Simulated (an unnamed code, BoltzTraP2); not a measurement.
# Strain and the band edges of GeI2

Wanted: volume and shear deformation potentials of GeI2, with elastic constants from the same runs. The cell was relaxed beforehand at this level; its volume lies 5.0 % over that of the starting entry.

Program: the unnamed code. Level of theory: DFT PBEsol, scalar-relativistic, plane waves, PAW. Results are calculated unless marked as measured.

The database entry behind the starting cell has ideal inner coordinates that were not refined, so it need not match the best structure at ambient conditions.

## Step 1: Set-up

The structure is trigonal, space group P-3m1 (No. 164). Conventional cell: a = 4.199 Å, b = 4.199 Å, c = 6.887 Å, α = 90.00°, β = 90.00°, γ = 120.00°. Nearest to Ge lie 6 I at 2.98 Å. Nearest to I lie 3 Ge at 2.98 Å. Farther neighbours and most contacts between anions are not listed.

## Step 2: Tighter thresholds

The runs that follow take small differences, which need a base closer to rest than an ordinary relaxation gives.

Contents of input.yaml:

```yaml
crystal:
  lattice:
    - [4.1990286314, 0.0, 0.0]
    - [-2.0995143157, 3.636465466, 0.0]
    - [0.0, 0.0, 6.8868498365]
  atoms:
    - { symbol: Ge, position: [0.0, 0.0, 0.0] }
    - { symbol: I, position: [0.3333333333, 0.6666666667, 0.2510442112] }
    - { symbol: I, position: [0.6666666667, 0.3333333333, 0.7489557888] }
kpoints:
  mp_grid: { grid: [9, 9, 4] }
hamiltonian:
  xc: pbesol
scf:
  occupations: { method: fixed }
output:
  forces: true
  stress: true
  eigenvalues: true
relax:
  adjacent_minimum: "off"
  f_tol: 0.001
  max_steps: 60
  cell: { stress_tol: 0.01 }
```

Launch:

```
> dft run input.yaml --threads 2 --pin off --max-ram 5120MiB --backend cpu --events-out ev --progress --plain --runs-dir out
```

Numbers of over 12 decimals in the logs are rounded to 6 here.

Log:

```text
Engine: dft, aarch64-unknown-linux-gnu
Pseudopotentials: kind: paw
Pseudopotential: Ge, paw, valence charge 14, recommended cutoff 420 eV (normal), Ge.paw
Pseudopotential: I, paw, valence charge 17, recommended cutoff 420 eV (normal), I.paw
Functional definition: PBEsol
  exchange = pbesol_x
  correlation = pbesol_c
Crystal: 3 atoms, lattice volume = 105.160 Å³
[...]
F+E_penalty+E_count = -19119.07933167 eV   max|allowed force component| = 2.092e-4 eV/Å   (the final SCF, on the basis selected at the relaxed cell)
  cell:  # Å, volume = 105.2849 Å³
    - [4.195212, 0, 0]
    - [-2.097606, 3.633160, 0]
    - [0, 0, 6.907606]
  atoms:
    - { symbol: Ge, position: [0, 0, 0] }
    - { symbol: I, position: [0.333333, 0.666667, 0.250648] }
    - { symbol: I, position: [0.666667, 0.333333, 0.749352] }
[key lines of the parts left out:]
SCF converged after 8 iterations
Free energy (F): -19119.079332 eV
Fermi energy:    5.830258 eV
P = ⅓ Tr σ = 0.0022 GPa (0.022 kbar)
```

Elapsed: 18 s, on 2 threads of Arm Neoverse V2, shared host; peak memory 0.43 GiB; 35 s of CPU time.

Relaxation path:

```csv
step,energy less that of the first step (eV),largest force component (eV/Å),pressure (GPa),volume (Å³)
1,0.0000,0.0005,-0.01,105.16
2,0.0000,0.0014,0.00,105.14
3,0.0000,0.0026,0.02,105.24
4,0.0000,0.0002,0.00,105.28
5*,0.0000,0.0002,0.00,105.28
```

Relaxation steps marked * repeat the geometry before them on a plane-wave basis chosen anew for their cell, so energy and pressure can jump there.

The run keeps the 12 symmetry operations that it works with, so distortions that break them were not tested.

```csv
"conventional cell, symmetrised",before,after,change
a (Å),4.199,4.195,-0.1 %
b (Å),4.199,4.195,-0.1 %
c (Å),6.887,6.908,+0.3 %
volume (Å³/atom),35.05,35.09,+0.1 %
```

Final coordinates:

```xyz
3
Lattice="4.1952 0.0000 0.0000 -2.0976 3.6332 0.0000 0.0000 0.0000 6.9076" Properties=species:S:1:pos:R:3 pbc="T T T"
Ge    0.0000    0.0000    0.0000
I     0.0000    2.4221    1.7314
I     2.0976    1.2111    5.1762
```

Numbers from this step:

- free energy: -19119.0793 eV
- pressure: 0.002192 GPa
- energy per atom: -6373.0264 eV
- volume per atom: 35.09 Å³
- VBM k: 0, 0.1111, -0.5
- CBM k: 0, 0, -0.5
- gap on the ground-state mesh: 1.856 eV
- direct gap on the ground-state mesh: 1.909 eV

The cell grew by 0.1 % in volume.

## Step 3: Effective masses

The curvature is taken from levels at small steps around each extremum, in 13 directions and at two step lengths.

Contents of input.yaml:

```yaml
crystal:
  lattice:
    - [4.1952123203, 0.0, 0.0]
    - [-2.0976061602, 3.6331604437, 0.0]
    - [0.0, 0.0, 6.9076057737]
  atoms:
    - { symbol: Ge, position: [0.0, 0.0, 0.0] }
    - { symbol: I, position: [0.3333333333, 0.6666666667, 0.2506478614] }
    - { symbol: I, position: [0.6666666667, 0.3333333333, 0.7493521386] }
kpoints:
  mp_grid: { grid: [9, 9, 4] }
hamiltonian:
  xc: pbesol
scf:
  occupations: { method: gaussian, width: 0.01 }
  n_extra_bands: 9
output:
  eigenvalues: true
  eigenstates:
    kpoints:
      - [0.0, 0.0, -0.5]
      - [0.00534151, -0.002670755, -0.5]
      - [0.0, 0.004625884, -0.5]
      - [0.0, 0.0, -0.491204963]
      - [0.003777018, 0.001382485, -0.5]
      - [0.003777018, -0.005159503, -0.5]
      - [0.003777018, -0.001888509, -0.49378097]
      - [0.003777018, -0.001888509, -0.50621903]
      [... 204 more points cut here ...]
checkpoint:
  read: start.run
  write: ck
  compress: false
  write_wavefunctions: false
  write_every: 100000
```

Log:

```text
Warning: checkpoint.read: basis.xc_grid differs: saved 2, current 1 (points along each axis for each point of the dense box; where the key is left out runs that use forces, runs that use the stress, dielectric runs by a finite field, finite-displacement phonons, runs of phonons.displacement_patterns under a GGA or a meta-GGA, phonons by method: dfpt, dielectric runs by the response, runs on support functions, runs on [...]
[...]
--- Band table (eV; the first three rows and the last of 43) ---
  k-point 0: bands = [... 20 lower, 4.6294, 4.7301, 4.7469, 4.7469, 7.9367, 8.5040, 8.5040, 12.1536, ... 5 higher]
  k-point 1: bands = [... 20 lower, 4.5533, 4.8187, 4.8187, 5.4577, 7.8125, 8.4244, 8.4244, 12.3812, ... 5 higher]
  k-point 2: bands = [... 20 lower, 4.5212, 4.8714, 4.8714, 5.7771, 7.6862, 8.3472, 8.3472, 12.1344, ... 5 higher]
  k-point 42: bands = [... 20 lower, 2.3295, 4.5832, 4.5832, 5.6745, 8.8099, 8.8099, 9.4899, 12.9402, ... 5 higher]
[key lines of the parts left out:]
SCF converged after 3 iterations
Free energy (F): -19119.079335 eV
Fermi energy:    6.758279 eV
```

It took 16 s on 2 threads; peak memory 0.57 GiB.

Numbers from this step:

- gap: 1.830 eV
- least direct gap at the extrema: 1.909 eV

Principal masses from central differences at 0.008 and 0.03 1/Å; none where several bands meet, where no mass tensor could be fitted or where the gap at the point is too small for a parabola. Band extrema:

```csv
band,point,k1,k2,k3,valleys in the zone,degeneracy,E - E_VBM (eV),direct gap there (eV),m1 (m_e),m2 (m_e),m3 (m_e),DOS mass of one valley (m_e),conductivity mass (m_e),non-parabolicity (1/eV)
conduction,A,0,0,-0.5,1,1,1.83,1.909,0.192,0.192,1.24,0.357,0.267,-
conduction,M,0,-0.5,0,3,1,2.444,3.165,0.18,0.508,3.19,0.663,0.383,-
valence,"(0,0.15,-0.3)",0,0.1483,-0.3034,6,1,0,2.24,0.326,1.44,6.56,1.45,0.766,-
valence,H,0.3333,0.3333,-0.5,2,1,-0.1817,3.135,0.507,1.22,1.22,0.912,0.832,-
```

The refined gap is 1.830 eV, 26 meV under the value on the ground-state mesh, which misses an extremum. Spin–orbit coupling is left out, and with these heavy atoms it can move the edges and change the masses.

## Step 4: Strained cell: uniform, +0.5 %

Uniform scaling of the cell gives the volume potentials and the stiffness against it.

The cell differs from the one that the last finished run ended in (a 4.195 → 4.216 Å, b 4.195 → 4.216 Å, c 6.908 → 6.942 Å).

Contents of input.yaml:

```yaml
crystal:
  lattice:
    - [4.2161883819, 0.0, 0.0]
    - [-2.108094191, 3.6513262459, 0.0]
    - [0.0, 0.0, 6.9421438026]
  atoms:
    - { symbol: Ge, position: [0.0, 0.0, 0.0] }
    - { symbol: I, position: [0.3333333333, 0.6666666667, 0.2506478614] }
    - { symbol: I, position: [0.6666666667, 0.3333333333, 0.7493521386] }
kpoints:
  mp_grid: { grid: [6, 6, 4] }
hamiltonian:
  xc: pbesol
scf:
  occupations: { method: gaussian, width: 0.01 }
  n_extra_bands: 6
output:
  forces: true
  stress: true
  eigenvalues: true
  eigenstates:
    kpoints:
      - [0.0, 0.0, 0.5]
      - [0.5, 0.5, 0.0]
      - [0.0, 0.5, 0.0]
      - [0.5, 0.0, 0.0]
      - [-0.148342645, 0.148342645, 0.303428666]
      - [0.0, -0.148342645, 0.303428666]
      - [-0.148342645, 0.0, -0.303428666]
  write_potential: true
  volumetric_format: npy
relax:
  adjacent_minimum: "off"
  f_tol: 0.002
  max_steps: 30
```

Log:

```text
[...]
k-point 23: bands = [... 20 lower, 2.2030, 4.4105, 4.4105, 5.4877, 8.6629, 8.6629, 9.3242, 12.7351, ... 2 higher]
--- Relaxed structure (4 steps of the walk, 4 accepted, 0 SCFs on fresh bases) ---
  F+E_penalty+E_count = -19119.07562529 eV   max|allowed force component| = 5.039e-4 eV/Å
  atoms:
    - { symbol: Ge, position: [0, 0, 1.66588643249473e-19] }
    - { symbol: I, position: [0.333333, 0.666667, 0.248434] }
    - { symbol: I, position: [0.666667, 0.333333, 0.751566] }
[key lines of the parts left out:]
SCF converged after 4 iterations
Free energy (F): -19119.075625 eV
Fermi energy:    6.550757 eV
P = ⅓ Tr σ = -0.2095 GPa (-2.095 kbar)
```

Run time: 9.2 s. Hardware: 2 threads; peak memory 0.41 GiB; 18 s of CPU time.

Step by step:

```csv
step,energy less that of the first step (eV),largest force component (eV/Å)
1,0.0000,0.0695
2,-0.0008,0.0340
3,-0.0011,0.0005
4,-0.0011,0.0005
```

The run keeps the 12 symmetry operations that it works with, so distortions that break them were not tested.

The atoms that moved most (Å):

```csv
atom,dx,dy,dz,length
I3,0.000,0.000,0.015,0.015
I2,0.000,0.000,-0.015,0.015
```

Final coordinates:

```
Ge I
1.0
     4.21619    0.00000    0.00000
    -2.10809    3.65133    0.00000
     0.00000    0.00000    6.94214
Ge I
1 2
Direct
  0.00000 0.00000 0.00000
  0.33333 0.66667 0.24843
  0.66667 0.33333 0.75157
```

From the run's Fermi level; bands 1 to 24 are filled. Levels at the listed points:

```csv
k1,k2,k3,band 22 (eV),band 23 (eV),band 24 (eV),band 25 (eV),band 26 (eV),band 27 (eV)
0,0,0.5,-1.881,-1.881,-1.019,0.9162,1.601,1.601
0.5,0.5,0,-2.862,-2.004,-1.622,1.569,2.37,3.541
0,0.5,0,-2.862,-2.004,-1.622,1.569,2.37,3.541
0.5,0,0,-2.862,-2.004,-1.622,1.569,2.37,3.541
-0.1483,0.1483,0.3034,-2.233,-1.81,-0.9152,1.335,1.865,2.18
0,-0.1483,0.3034,-2.233,-1.81,-0.9152,1.335,1.865,2.18
-0.1483,0,-0.3034,-2.233,-1.81,-0.9152,1.335,1.865,2.18
```

The pressure is -0.21 GPa.

From the first step to the last the energy fell by 0.001 eV, and the largest move was 0.015 Å (I3 and 1 other atom alike).

## Step 5: Strained cell: uniform, -0.5 %

The same strain reversed: the difference of the two runs gives the linear term.

The cell differs from the one that the last finished run ended in (a 4.216 → 4.174 Å, b 4.216 → 4.174 Å, c 6.942 → 6.873 Å).

Changes to input.yaml since step 4:

```diff
@@ -2,5 +2,5 @@
   lattice:
-    - [4.2161883819, 0.0, 0.0]
-    - [-2.108094191, 3.6513262459, 0.0]
-    - [0.0, 0.0, 6.9421438026]
+    - [4.1742362587, 0.0, 0.0]
+    - [-2.0871181294, 3.6149946414, 0.0]
+    - [0.0, 0.0, 6.8730677449]
   atoms:
```

Log:

```text
[...]
Crystal: 3 atoms, lattice volume = 103.714 Å³
Basis set: ecut = 420 eV, 1997 PW (Γ), exchange–correlation on 60×60×96 points (8 copies of the dense FFT grid, shifted against one another)
Bands: 30, of which v1, the nominal top of the filled ones, is band 24 counted from 1 (23 counted from 0)
Symmetry: 12 space group operations
[...]
k-point 23: bands = [... 20 lower, 2.4606, 4.7635, 4.7635, 5.8629, 8.9505, 8.9505, 9.6483, 13.1563, ... 2 higher]
--- Relaxed structure (4 steps of the walk, 4 accepted, 0 SCFs on fresh bases) ---
  F+E_penalty+E_count = -19119.07554166 eV   max|allowed force component| = 7.433e-4 eV/Å
  atoms:
    - { symbol: Ge, position: [0, 0, 1.6826290096965973e-19] }
    - { symbol: I, position: [0.333333, 0.666667, 0.253205] }
    - { symbol: I, position: [0.666667, 0.333333, 0.746795] }
[key lines of the parts left out:]
SCF converged after 4 iterations
Free energy (F): -19119.075542 eV
Fermi energy:    6.994951 eV
P = ⅓ Tr σ = 0.2303 GPa (2.303 kbar)
```

It took 8.6 s on 2 threads; peak memory 0.4 GiB; 17 s of CPU time.

The steps of the relaxation:

```csv
step,energy less that of the first step (eV),largest force component (eV/Å)
1,0.0000,0.0837
2,-0.0010,0.0486
3,-0.0015,0.0007
4,-0.0015,0.0007
```

The run keeps the 12 symmetry operations that it works with, so distortions that break them were not tested.

The atoms that moved most (Å):

```csv
atom,dx,dy,dz,length
I3,0.000,0.000,-0.018,0.018
I2,0.000,0.000,0.018,0.018
```

Final coordinates:

```xyz
3
Lattice="4.1742 0.0000 0.0000 -2.0871 3.6150 0.0000 0.0000 0.0000 6.8731" Properties=species:S:1:pos:R:3 pbc="T T T"
Ge    0.0000    0.0000    0.0000
I     0.0000    2.4100    1.7403
I     2.0871    1.2050    5.1328
```

From the run's Fermi level; bands 1 to 24 are filled. Levels at the listed points:

```csv
k1,k2,k3,band 22 (eV),band 23 (eV),band 24 (eV),band 25 (eV),band 26 (eV),band 27 (eV)
0,0,0.5,-1.911,-1.911,-0.9626,0.9169,1.551,1.551
0.5,0.5,0,-3.087,-2.069,-1.647,1.485,2.261,3.468
0,0.5,0,-3.087,-2.069,-1.647,1.485,2.261,3.468
0.5,0,0,-3.087,-2.069,-1.647,1.485,2.261,3.468
-0.1483,0.1483,0.3034,-2.306,-1.856,-0.9123,1.315,1.815,2.182
0,-0.1483,0.3034,-2.306,-1.856,-0.9123,1.315,1.815,2.182
-0.1483,0,-0.3034,-2.306,-1.856,-0.9123,1.315,1.815,2.182
```

The pressure is 0.23 GPa.

From the first step to the last the energy fell by 0.001 eV, and the largest move was 0.018 Å (I3 and 1 other atom alike).

## Step 6: Strained cell: along x, +0.5 %

A stretch along x gives the potentials and stresses for that axis.

The cell differs from the one that the last finished run ended in (a 4.174 → 4.216 Å, b 4.174 → 4.200 Å, c 6.873 → 6.908 Å).

Changes to input.yaml since step 5:

```diff
@@ -2,5 +2,5 @@
   lattice:
-    - [4.1742362587, 0.0, 0.0]
-    - [-2.0871181294, 3.6149946414, 0.0]
-    - [0.0, 0.0, 6.8730677449]
+    - [4.2161883819, 0.0, 0.0]
+    - [-2.108094191, 3.6331604437, 0.0]
+    - [0.0, 0.0, 6.9076057737]
   atoms:
```

Log:

```text
[...]
Crystal: 3 atoms, lattice volume = 105.811 Å³
Basis set: ecut = 420 eV, 2049 PW (Γ), exchange–correlation on 60×60×96 points (8 copies of the dense FFT grid, shifted against one another)
Bands: 30, of which v1, the nominal top of the filled ones, is band 24 counted from 1 (23 counted from 0)
Symmetry: 4 space group operations
[...]
k-point 46: bands = [... 20 lower, 2.8876, 3.9759, 4.4455, 5.3840, 8.7259, 9.2416, 9.5791, 11.2106, ... 2 higher]
--- Relaxed structure (3 steps of the walk, 3 accepted, 0 SCFs on fresh bases) ---
  F+E_penalty+E_count = -19119.07637492 eV   max|allowed force component| = 1.413e-4 eV/Å
  atoms:
    - { symbol: Ge, position: [0, 0, 0.0] }
    - { symbol: I, position: [0.333889, 0.667777, 0.250168] }
    - { symbol: I, position: [0.666111, 0.332223, 0.749832] }
[key lines of the parts left out:]
SCF converged after 4 iterations
Free energy (F): -19119.076375 eV
Fermi energy:    6.691683 eV
P = ⅓ Tr σ = -0.0893 GPa (-0.893 kbar)
```

Elapsed: 13 s, on 2 threads; peak memory 0.44 GiB.

The steps of the relaxation:

```csv
step,energy less that of the first step (eV),largest force component (eV/Å)
1,0.0000,0.0150
2,-0.0001,0.0078
3,-0.0001,0.0001
```

The run keeps the 4 symmetry operations that it works with, so distortions that break them were not tested.

Final coordinates:

```
Ge I
1.0
     4.21619    0.00000    0.00000
    -2.10809    3.63316    0.00000
     0.00000    0.00000    6.90761
Ge I
1 2
Direct
  0.00000 0.00000 0.00000
  0.33389 0.66778 0.25017
  0.66611 0.33222 0.74983
```

From the run's Fermi level; bands 1 to 24 are filled. Levels at the listed points:

```csv
k1,k2,k3,band 22 (eV),band 23 (eV),band 24 (eV),band 25 (eV),band 26 (eV),band 27 (eV)
0,0,0.5,-1.901,-1.881,-0.9994,0.9119,1.577,1.59
0.5,0.5,0,-2.925,-2.011,-1.613,1.555,2.344,3.534
0,0.5,0,-2.935,-2.039,-1.643,1.52,2.322,3.532
0.5,0,0,-2.925,-2.011,-1.613,1.555,2.344,3.534
-0.1483,0.1483,0.3034,-2.247,-1.818,-0.9105,1.334,1.851,2.171
0,-0.1483,0.3034,-2.252,-1.837,-0.9224,1.312,1.843,2.199
-0.1483,0,-0.3034,-2.247,-1.818,-0.9105,1.334,1.851,2.171
```

First to last step the energy falls by 0.000 eV; the largest move, 0.005 Å, is that of I3 and 1 other atom alike.

## Step 7: Strained cell: along x, -0.5 %

The opposite sign, so that central differences cancel the even orders.

The cell differs from the one that the last finished run ended in (a 4.216 → 4.174 Å, b 4.200 → 4.190 Å, γ 120.1 → 119.9°).

Changes to input.yaml since step 6:

```diff
@@ -2,4 +2,4 @@
   lattice:
-    - [4.2161883819, 0.0, 0.0]
-    - [-2.108094191, 3.6331604437, 0.0]
+    - [4.1742362587, 0.0, 0.0]
+    - [-2.0871181294, 3.6331604437, 0.0]
     - [0.0, 0.0, 6.9076057737]
```

Log:

```text
[...]
Crystal: 3 atoms, lattice volume = 104.758 Å³
Basis set: ecut = 420 eV, 2025 PW (Γ), exchange–correlation on 60×60×96 points (8 copies of the dense FFT grid, shifted against one another)
Bands: 30, of which v1, the nominal top of the filled ones, is band 24 counted from 1 (23 counted from 0)
Symmetry: 4 space group operations
[...]
k-point 46: bands = [... 20 lower, 2.9839, 4.0609, 4.5345, 5.4923, 8.8358, 9.3281, 9.6828, 11.3055, ... 2 higher]
--- Relaxed structure (4 steps of the walk, 4 accepted, 0 SCFs on fresh bases) ---
  F+E_penalty+E_count = -19119.07629497 eV   max|allowed force component| = 4.689e-4 eV/Å
  atoms:
    - { symbol: Ge, position: [0, 0, 0.0] }
    - { symbol: I, position: [0.332787, 0.665574, 0.251474] }
    - { symbol: I, position: [0.667213, 0.334426, 0.748526] }
[key lines of the parts left out:]
SCF converged after 2 iterations
Free energy (F): -19119.076295 eV
Fermi energy:    6.855568 eV
P = ⅓ Tr σ = 0.0926 GPa (0.926 kbar)
```

It took 16 s on 2 threads; peak memory 0.44 GiB; 32 s of CPU time.

The steps of the relaxation:

```csv
step,energy less that of the first step (eV),largest force component (eV/Å)
1,0.0000,0.0266
2,-0.0002,0.0145
3,-0.0002,0.0005
4,-0.0002,0.0005
```

The run keeps the 4 symmetry operations that it works with, so distortions that break them were not tested.

The relaxed structure:

```cif
data_structure
_symmetry_space_group_name_H-M 'P 1'
_symmetry_Int_Tables_number 1
_cell_length_a 4.1742
_cell_length_b 4.1900
_cell_length_c 6.9076
_cell_angle_alpha 90.000
_cell_angle_beta 90.000
_cell_angle_gamma 119.876
_cell_volume 104.76
loop_
_atom_site_label
_atom_site_type_symbol
_atom_site_fract_x
_atom_site_fract_y
_atom_site_fract_z
_atom_site_occupancy
Ge1 Ge 0.00000 0.00000 0.00000 1
I2 I 0.33279 0.66557 0.25147 1
I3 I 0.66721 0.33443 0.74853 1
```

From the run's Fermi level; bands 1 to 24 are filled. Levels at the listed points:

```csv
k1,k2,k3,band 22 (eV),band 23 (eV),band 24 (eV),band 25 (eV),band 26 (eV),band 27 (eV)
0,0,0.5,-1.917,-1.896,-0.9881,0.9146,1.557,1.57
0.5,0.5,0,-3.026,-2.067,-1.661,1.494,2.282,3.469
0,0.5,0,-3.017,-2.039,-1.632,1.529,2.305,3.471
0.5,0,0,-3.026,-2.067,-1.661,1.494,2.282,3.469
-0.1483,0.1483,0.3034,-2.296,-1.854,-0.9225,1.31,1.825,2.187
0,-0.1483,0.3034,-2.293,-1.834,-0.9103,1.333,1.833,2.157
-0.1483,0,-0.3034,-2.296,-1.854,-0.9225,1.31,1.825,2.187
```

First to last step the energy falls by 0.000 eV; the largest move, 0.007 Å, is that of I2 and 1 other atom alike.

[end of part 1 of 2]

[Launcher and loader lines and one remark on files are left out of these logs.]

[Logs are printed without paths, hosts, clocks, repeated set-up lines and the standing remarks that a program may print on its own settings, such as how far it seeks lower states.]

[Hosts, paths, dates, database ids (printed as entryN), source tags and the programs' standing remarks are cut or masked in the printed files.]
